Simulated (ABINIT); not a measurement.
## Quasiparticle gap of CsBH4 (F-43m) in ABINIT

How does a plane-wave GW calculation on CsBH4 (F-43m) run from the first input to the gap?

Program: ABINIT 10.8.3. Level of theory: LDA and many-body steps on it, plane waves. Results are calculated unless marked as measured.

This is a report of a sequence of runs, with most program output left out.

## Step 1: The structure

It takes space group F-43m (No. 216, cubic). Conventional cell: a = 7.332 Å, b = 7.332 Å, c = 7.332 Å, α = 90.00°, β = 90.00°, γ = 90.00°. Cs has 12 H at 3.12 Å and 6 B at 3.67 Å nearest. B has 4 H at 1.23 Å and 6 Cs at 3.67 Å nearest. H has 1 B at 1.23 Å and 3 H at 2.00 Å and 3 Cs at 3.12 Å nearest. Farther neighbours are not listed.

Coordinates:

```cif
data_structure
_symmetry_space_group_name_H-M 'F-43m'
_symmetry_Int_Tables_number 216
_cell_length_a 7.3320
_cell_length_b 7.3320
_cell_length_c 7.3320
_cell_angle_alpha 90.000
_cell_angle_beta 90.000
_cell_angle_gamma 90.000
_cell_volume 394.15
loop_
_atom_site_label
_atom_site_type_symbol
_atom_site_symmetry_multiplicity
_atom_site_Wyckoff_symbol
_atom_site_fract_x
_atom_site_fract_y
_atom_site_fract_z
_atom_site_occupancy
Cs1 Cs 4 a 0.00000 0.00000 0.00000 1
B1 B 4 b 0.50000 0.00000 0.00000 1
H1 H 16 e 0.09662 0.40338 0.09662 1
```

The cell and positions are those that the Materials Project relaxed with its own functionals (PBE, PBE+U or r2SCAN), kept fixed. Spin-orbit coupling is left out unless a step names it.

## Step 2: Ground state

This step: ABINIT 10.8.3; DFT, LDA, plane waves, norm-conserving pseudopotentials.

The ground-state density comes first.

The input, run.abi:

```
acell 3*1.0 Angstrom
rprim 
  0.000000000000 3.665985860000 3.665985860000
  3.665985860000 0.000000000000 3.665985860000
  3.665985860000 3.665985860000 0.000000000000
ntypat 3
znucl 55 5 1
natom 6
typat 1 2 3 3 3 3
xred 
  0.000000000000 0.000000000000 0.000000000000
  0.500000000000 0.500000000000 0.500000000000
  0.596621622500 0.596621622500 0.596621622500
  0.210135132500 0.596621622500 0.596621622500
  0.596621622500 0.596621622500 0.210135132500
  0.596621622500 0.210135132500 0.596621622500
pp_dirpath "pseudos"
pseudos "Cs.upf, B.upf, H.upf"
ecut 34
ngkpt 6 6 6
nshiftk 1
shiftk 0 0 0
kptopt 1
chksymbreak 0
nband 15
occopt 1
tolvrs 1e-10
nstep 60
prtwf 0
optforces 0
optstress 0
indata_prefix "in"
outdata_prefix "out"
tmpdata_prefix "tmp"
```

Launch:

```
$ OMP_NUM_THREADS=1 mpirun -n 4 abinit run.abi > log
```

Elapsed: 23 s, on 4 MPI ranks of Arm Neoverse V1, shared host; peak memory 0.4 GiB; 92 s of CPU time.

This step gave:

| Item | Value |
| --- | --- |
| total energy | -782.9931 eV |
| gap | 5.297 eV |
| k of the valence top | 0.5, 0.5, 0 |
| k of the conduction bottom | 0.5, 0.5, 0 |
| least direct gap | 5.297 eV |

The gap is direct, at (0.500, 0.500, 0.000).

## Step 3: Bands along the symmetry lines

The cheap functional maps the bands first; the places of the edges decide which points the dearer methods must see.

The input, run.abi:

```
acell 3*1.0 Angstrom
rprim 
  0.000000000000 3.665985860000 3.665985860000
  3.665985860000 0.000000000000 3.665985860000
  3.665985860000 3.665985860000 0.000000000000
ntypat 3
znucl 55 5 1
natom 6
typat 1 2 3 3 3 3
xred 
  0.000000000000 0.000000000000 0.000000000000
  0.500000000000 0.500000000000 0.500000000000
  0.596621622500 0.596621622500 0.596621622500
  0.210135132500 0.596621622500 0.596621622500
  0.596621622500 0.596621622500 0.210135132500
  0.596621622500 0.210135132500 0.596621622500
pp_dirpath "pseudos"
pseudos "Cs.upf, B.upf, H.upf"
ecut 34
iscf -2
irdden 1
kptopt 0
nkpt 50
kpt 
  0.00000000 0.00000000 0.00000000
  -0.06250000 -0.06250000 0.00000000
  -0.12500000 -0.12500000 0.00000000
  -0.18750000 -0.18750000 0.00000000
  -0.25000000 -0.25000000 0.00000000
  -0.31250000 -0.31250000 0.00000000
  -0.37500000 -0.37500000 0.00000000
  -0.43750000 -0.43750000 0.00000000
  -0.50000000 -0.50000000 0.00000000
  -0.48437500 -0.48437500 0.03125000
  -0.46875000 -0.46875000 0.06250000
  -0.45312500 -0.45312500 0.09375000
  -0.43750000 -0.43750000 0.12500000
  -0.42187500 -0.42187500 0.15625000
  -0.40625000 -0.40625000 0.18750000
  -0.39062500 -0.39062500 0.21875000
  -0.37500000 -0.37500000 0.25000000
  -0.37500000 0.00000000 0.37500000
  -0.32812500 0.00000000 0.32812500
  -0.28125000 0.00000000 0.28125000
  -0.23437500 0.00000000 0.23437500
  -0.18750000 0.00000000 0.18750000
  -0.14062500 0.00000000 0.14062500
  -0.09375000 0.00000000 0.09375000
  -0.04687500 0.00000000 0.04687500
  0.00000000 0.00000000 0.00000000
  0.00000000 0.00000000 0.06250000
  0.00000000 0.00000000 0.12500000
  0.00000000 0.00000000 0.18750000
  0.00000000 0.00000000 0.25000000
  0.00000000 0.00000000 0.31250000
  0.00000000 0.00000000 0.37500000
  0.00000000 0.00000000 0.43750000
  -0.00000000 0.00000000 0.50000000
  -0.06250000 -0.03125000 0.46875000
  -0.12500000 -0.06250000 0.43750000
  -0.18750000 -0.09375000 0.40625000
  -0.25000000 -0.12500000 0.37500000
  -0.31250000 -0.15625000 0.34375000
  -0.37500000 -0.18750000 0.31250000
  -0.43750000 -0.21875000 0.28125000
  -0.50000000 -0.25000000 0.25000000
  -0.50000000 -0.28125000 0.21875000
  -0.50000000 -0.31250000 0.18750000
  -0.50000000 -0.34375000 0.15625000
  -0.50000000 -0.37500000 0.12500000
  -0.50000000 -0.40625000 0.09375000
  -0.50000000 -0.43750000 0.06250000
  -0.50000000 -0.46875000 0.03125000
  -0.50000000 -0.50000000 0.00000000
istwfk *1
nband 15
nbdbuf 2
tolwfr 1e-08
nstep 40
prtwf 0
prtvol 0
indata_prefix "in"
outdata_prefix "out"
tmpdata_prefix "tmp"
```

Run time: 33 s. Hardware: 4 MPI ranks; peak memory 0.36 GiB; 2.2 min of CPU time.

Numbers from this step:

- gap: 5.297 eV
- k of the valence top: -0.5, -0.4375, 0.0625
- k of the conduction bottom: -0.5, -0.5, 0
- least direct gap: 5.297 eV

The gap is 5.297 eV, as in the run before at this level.

The electronic bands at the labelled points (eV, zero at the top of the highest filled band; v1 is the highest filled band, c1 the lowest empty one):

```csv
point,v4,v3,v2,v1,c1,c2,c3,c4
Γ,-5.33,-0.03,-0.03,-0.03,5.68,6.69,6.69,6.69
halfway,-4.72,-0.51,-0.03,-0.03,5.72,6.61,8.01,8.01
X,-5.21,-0.29,0.00,0.00,5.30,7.90,8.90,9.00
halfway,-5.00,-0.31,-0.06,-0.04,5.47,8.06,8.43,9.12
U,-4.72,-0.41,-0.13,-0.13,5.96,7.65,8.62,8.95
jump to K,-4.72,-0.41,-0.13,-0.13,5.96,7.65,8.62,8.95
halfway,-4.53,-0.56,-0.24,-0.06,6.37,6.82,7.23,8.11
Γ,-5.33,-0.03,-0.03,-0.03,5.68,6.69,6.69,6.69
halfway,-4.61,-0.44,-0.16,-0.16,6.38,6.71,7.25,7.25
L,-4.24,-0.82,-0.28,-0.28,6.93,7.32,8.57,8.57
halfway,-4.46,-0.62,-0.25,-0.16,6.68,7.02,8.64,8.78
W,-4.67,-0.35,-0.33,0.00,6.43,6.80,8.68,8.87
halfway,-4.88,-0.31,-0.18,0.00,5.64,7.96,8.21,9.25
X,-5.21,-0.29,0.00,0.00,5.30,7.90,8.90,9.00
```

## Step 4: Empty states on the mesh, 2×2×2 mesh, 52 bands

The sums over transitions need many empty states on a uniform mesh; this step solves for them.

The input, run.abi:

```
acell 3*1.0 Angstrom
rprim 
  0.000000000000 3.665985860000 3.665985860000
  3.665985860000 0.000000000000 3.665985860000
  3.665985860000 3.665985860000 0.000000000000
ntypat 3
znucl 55 5 1
natom 6
typat 1 2 3 3 3 3
xred 
  0.000000000000 0.000000000000 0.000000000000
  0.500000000000 0.500000000000 0.500000000000
  0.596621622500 0.596621622500 0.596621622500
  0.210135132500 0.596621622500 0.596621622500
  0.596621622500 0.596621622500 0.210135132500
  0.596621622500 0.210135132500 0.596621622500
pp_dirpath "pseudos"
pseudos "Cs.upf, B.upf, H.upf"
ecut 34
ngkpt 2 2 2
nshiftk 1
shiftk 0 0 0
kptopt 1
chksymbreak 0
iscf -2
irdden 1
istwfk *1
nband 52
nbdbuf 4
tolwfr 1e-09
nstep 60
prtvol 0
indata_prefix "in"
outdata_prefix "out"
tmpdata_prefix "tmp"
```

Wall time 15 s (4 MPI ranks); peak memory 0.31 GiB; 59 s of CPU time.

Numbers from this step:

| Property | Result |
| --- | --- |
| gap | 5.297 eV |
| k of the valence top | 0.5, 0.5, 0 |
| k of the conduction bottom | 0.5, 0.5, 0 |
| least direct gap | 5.297 eV |
| k points computed | 3 |
| lowest point of the top converged band, above the valence top | 27.76 eV |

On this mesh the gap is 5.297 eV.

## Step 5: Screening, 2×2×2 mesh, 48 bands, screening to 87.1 eV

The RPA dielectric matrix is built and inverted for each q.

This step: RPA screening on LDA, plane waves, norm-conserving pseudopotentials.

Changes to run.abi since step 4:

```diff
@@ -24,10 +24,11 @@
 chksymbreak 0
-iscf -2
-irdden 1
 istwfk *1
-nband 52
-nbdbuf 4
-tolwfr 1e-09
-nstep 60
-prtvol 0
+occopt 1
+irdwfk 1
+optdriver 3
+nband 48
+ecuteps 3.2
+inclvkb 2
+awtr 1
+symchi 1
 indata_prefix "in"
```

Wall time 4.5 s (4 MPI ranks); peak memory 0.68 GiB.

This step gave:

```yaml
eps_infinity_with_local_fields_on_this_mesh_along_the_program_s_q_direction: 2.355
the_same_without_local_fields: 2.740
plasma_frequency: 14.96 eV
plane_waves_in_the_screening_matrix: 169
```

Local fields lower ε∞ by 14 %. On a Γ-centred mesh this coarse the value itself is usually too large, while a short band sum pulls it down.

## Step 6: Self-energy, 2×2×2 mesh, 48 bands, screening to 87.1 eV

The self-energy is evaluated for the states that the input lists, and the levels follow from it, in one-shot runs by the linearised quasiparticle equation.

This step: G0W0 on LDA, plane waves, norm-conserving pseudopotentials.

Changes to run.abi since step 5:

```diff
@@ -27,8 +27,17 @@
 irdwfk 1
-optdriver 3
+optdriver 4
 nband 48
+gwcalctyp 0
+ecutsigx 34
+symsigma 1
+nkptgw 2
+kptgw 
+  0.5000000000 0.5000000000 0.0000000000
+  0.0000000000 0.0000000000 0.0000000000
+bdgw 
+  7 10
+  6 12
 ecuteps 3.2
-inclvkb 2
-awtr 1
-symchi 1
+irdscr 1
+ppmodel 1
 indata_prefix "in"
```

Wall time 4.2 s (4 MPI ranks); peak memory 0.61 GiB; 17 s of CPU time.

This step gave:

| Item | Value |
| --- | --- |
| G0W0 gap on the points computed | 7.943 eV |
| starting gap on the mesh | 5.297 eV |
| k of the valence top | 0.5, 0.5, 0 |
| k of the conduction bottom | 0.5, 0.5, 0 |
| Z at the valence top | 0.814 |
| Z at the conduction bottom | 0.872 |
| least direct G0W0 gap on the computed points | 7.943 eV |

The gap on the mesh goes from 5.30 eV to 7.94 eV, a correction of +2.65 eV.

Limits: finite bands, cutoff and mesh; no spin-orbit coupling; coarse k mesh. v1 is the top filled band, c1 the lowest empty one. Levels before and after the correction, in eV, zero at the valence-band top of each column:

|  | conduction bottom | valence top |
| --- | --- | --- |
| Kohn-Sham | 5.30 | 0.00 |
| G0W0 | 7.94 | 0.00 |

```
                       level  energy (eV)
Kohn-Sham  (0.5 0.5 0) v2-v1        0.000
Kohn-Sham     (0.5 0.5 0) c1        5.297
Kohn-Sham     (0.5 0.5 0) c2        7.897
     G0W0  (0.5 0.5 0) v2-v1        0.000
     G0W0     (0.5 0.5 0) c1        7.943
     G0W0     (0.5 0.5 0) c2       10.870
```

## Step 7: Where the time went

Times are wall times on 4 MPI ranks of Arm Neoverse V1, shared host, good to a factor of about two.

```csv
step,time,share,memory (GiB)
ground state,23 s,29 %,0.4
bands along the symmetry lines,33 s,42 %,0.36
empty states on the mesh,15 s,18 %,0.31
screening,4.5 s,6 %,0.68
self-energy,4.2 s,5 %,0.61
```

## Step 8: What came out

```json
{
 "LDA gap": "5.30 eV, direct",
 "G0W0 gap on the mesh": "7.94 eV",
 "GW settings": "2×2×2 mesh, 48 bands, screening to 87.1 eV, Godby-Needs plasmon pole",
 "known limits": "not at the basis limit; no spin-orbit coupling; coarse k mesh"
}
```

G0W0 moves the gap on the mesh from 5.30 eV to 7.94 eV (+2.65 eV), with Z of 0.81 and 0.87 at the edges. Local fields lower the RPA ε∞ on this mesh from 2.74 to 2.36; a Γ-centred mesh this coarse tends to raise both, most where the direct gap is narrow, while a short band sum lowers them. Only 2 of the mesh's irreducible points were corrected, so a valley elsewhere could overtake. Bands and cutoff are finite, so the gap is not at the basis limit. The miss can reach some tenths of an eV and take either sign; the mesh is an error of its own. In the G0W0 run levels were corrected at 2 k points alone, so a gap called «on the mesh» is the least over those, and an edge elsewhere would be missed. The 2×2×2 mesh is coarse for this cell, which bears on the long-range parts of exchange and screening. The many-body steps are scalar-relativistic: spin-orbit coupling is not in them.

[Paths, hosts, dates, memory and timing lines, banners, echoed tables and standing remarks are left out of the program output.]

[Logs are printed without paths, hosts, clocks, repeated set-up lines and the standing remarks that a program may print on its own settings, such as how far it seeks lower states.]

[Runs of the session that timed out or met a known fault of the program may be left out.]

[Hosts, paths, dates, database ids (printed as entryN), source tags and the programs' standing remarks are cut or masked in the printed files.]

[G0W0 gaps are taken among the corrected bands and points alone; a level outside them can change the order at an edge.]

[Where the unnamed code stands beside ABINIT at settings called matched, ABINIT's density can come from a denser mesh and the files from another edition; pairs whose starting gaps differed by over 0.03 eV were left out, so agreement reads better than it is.]
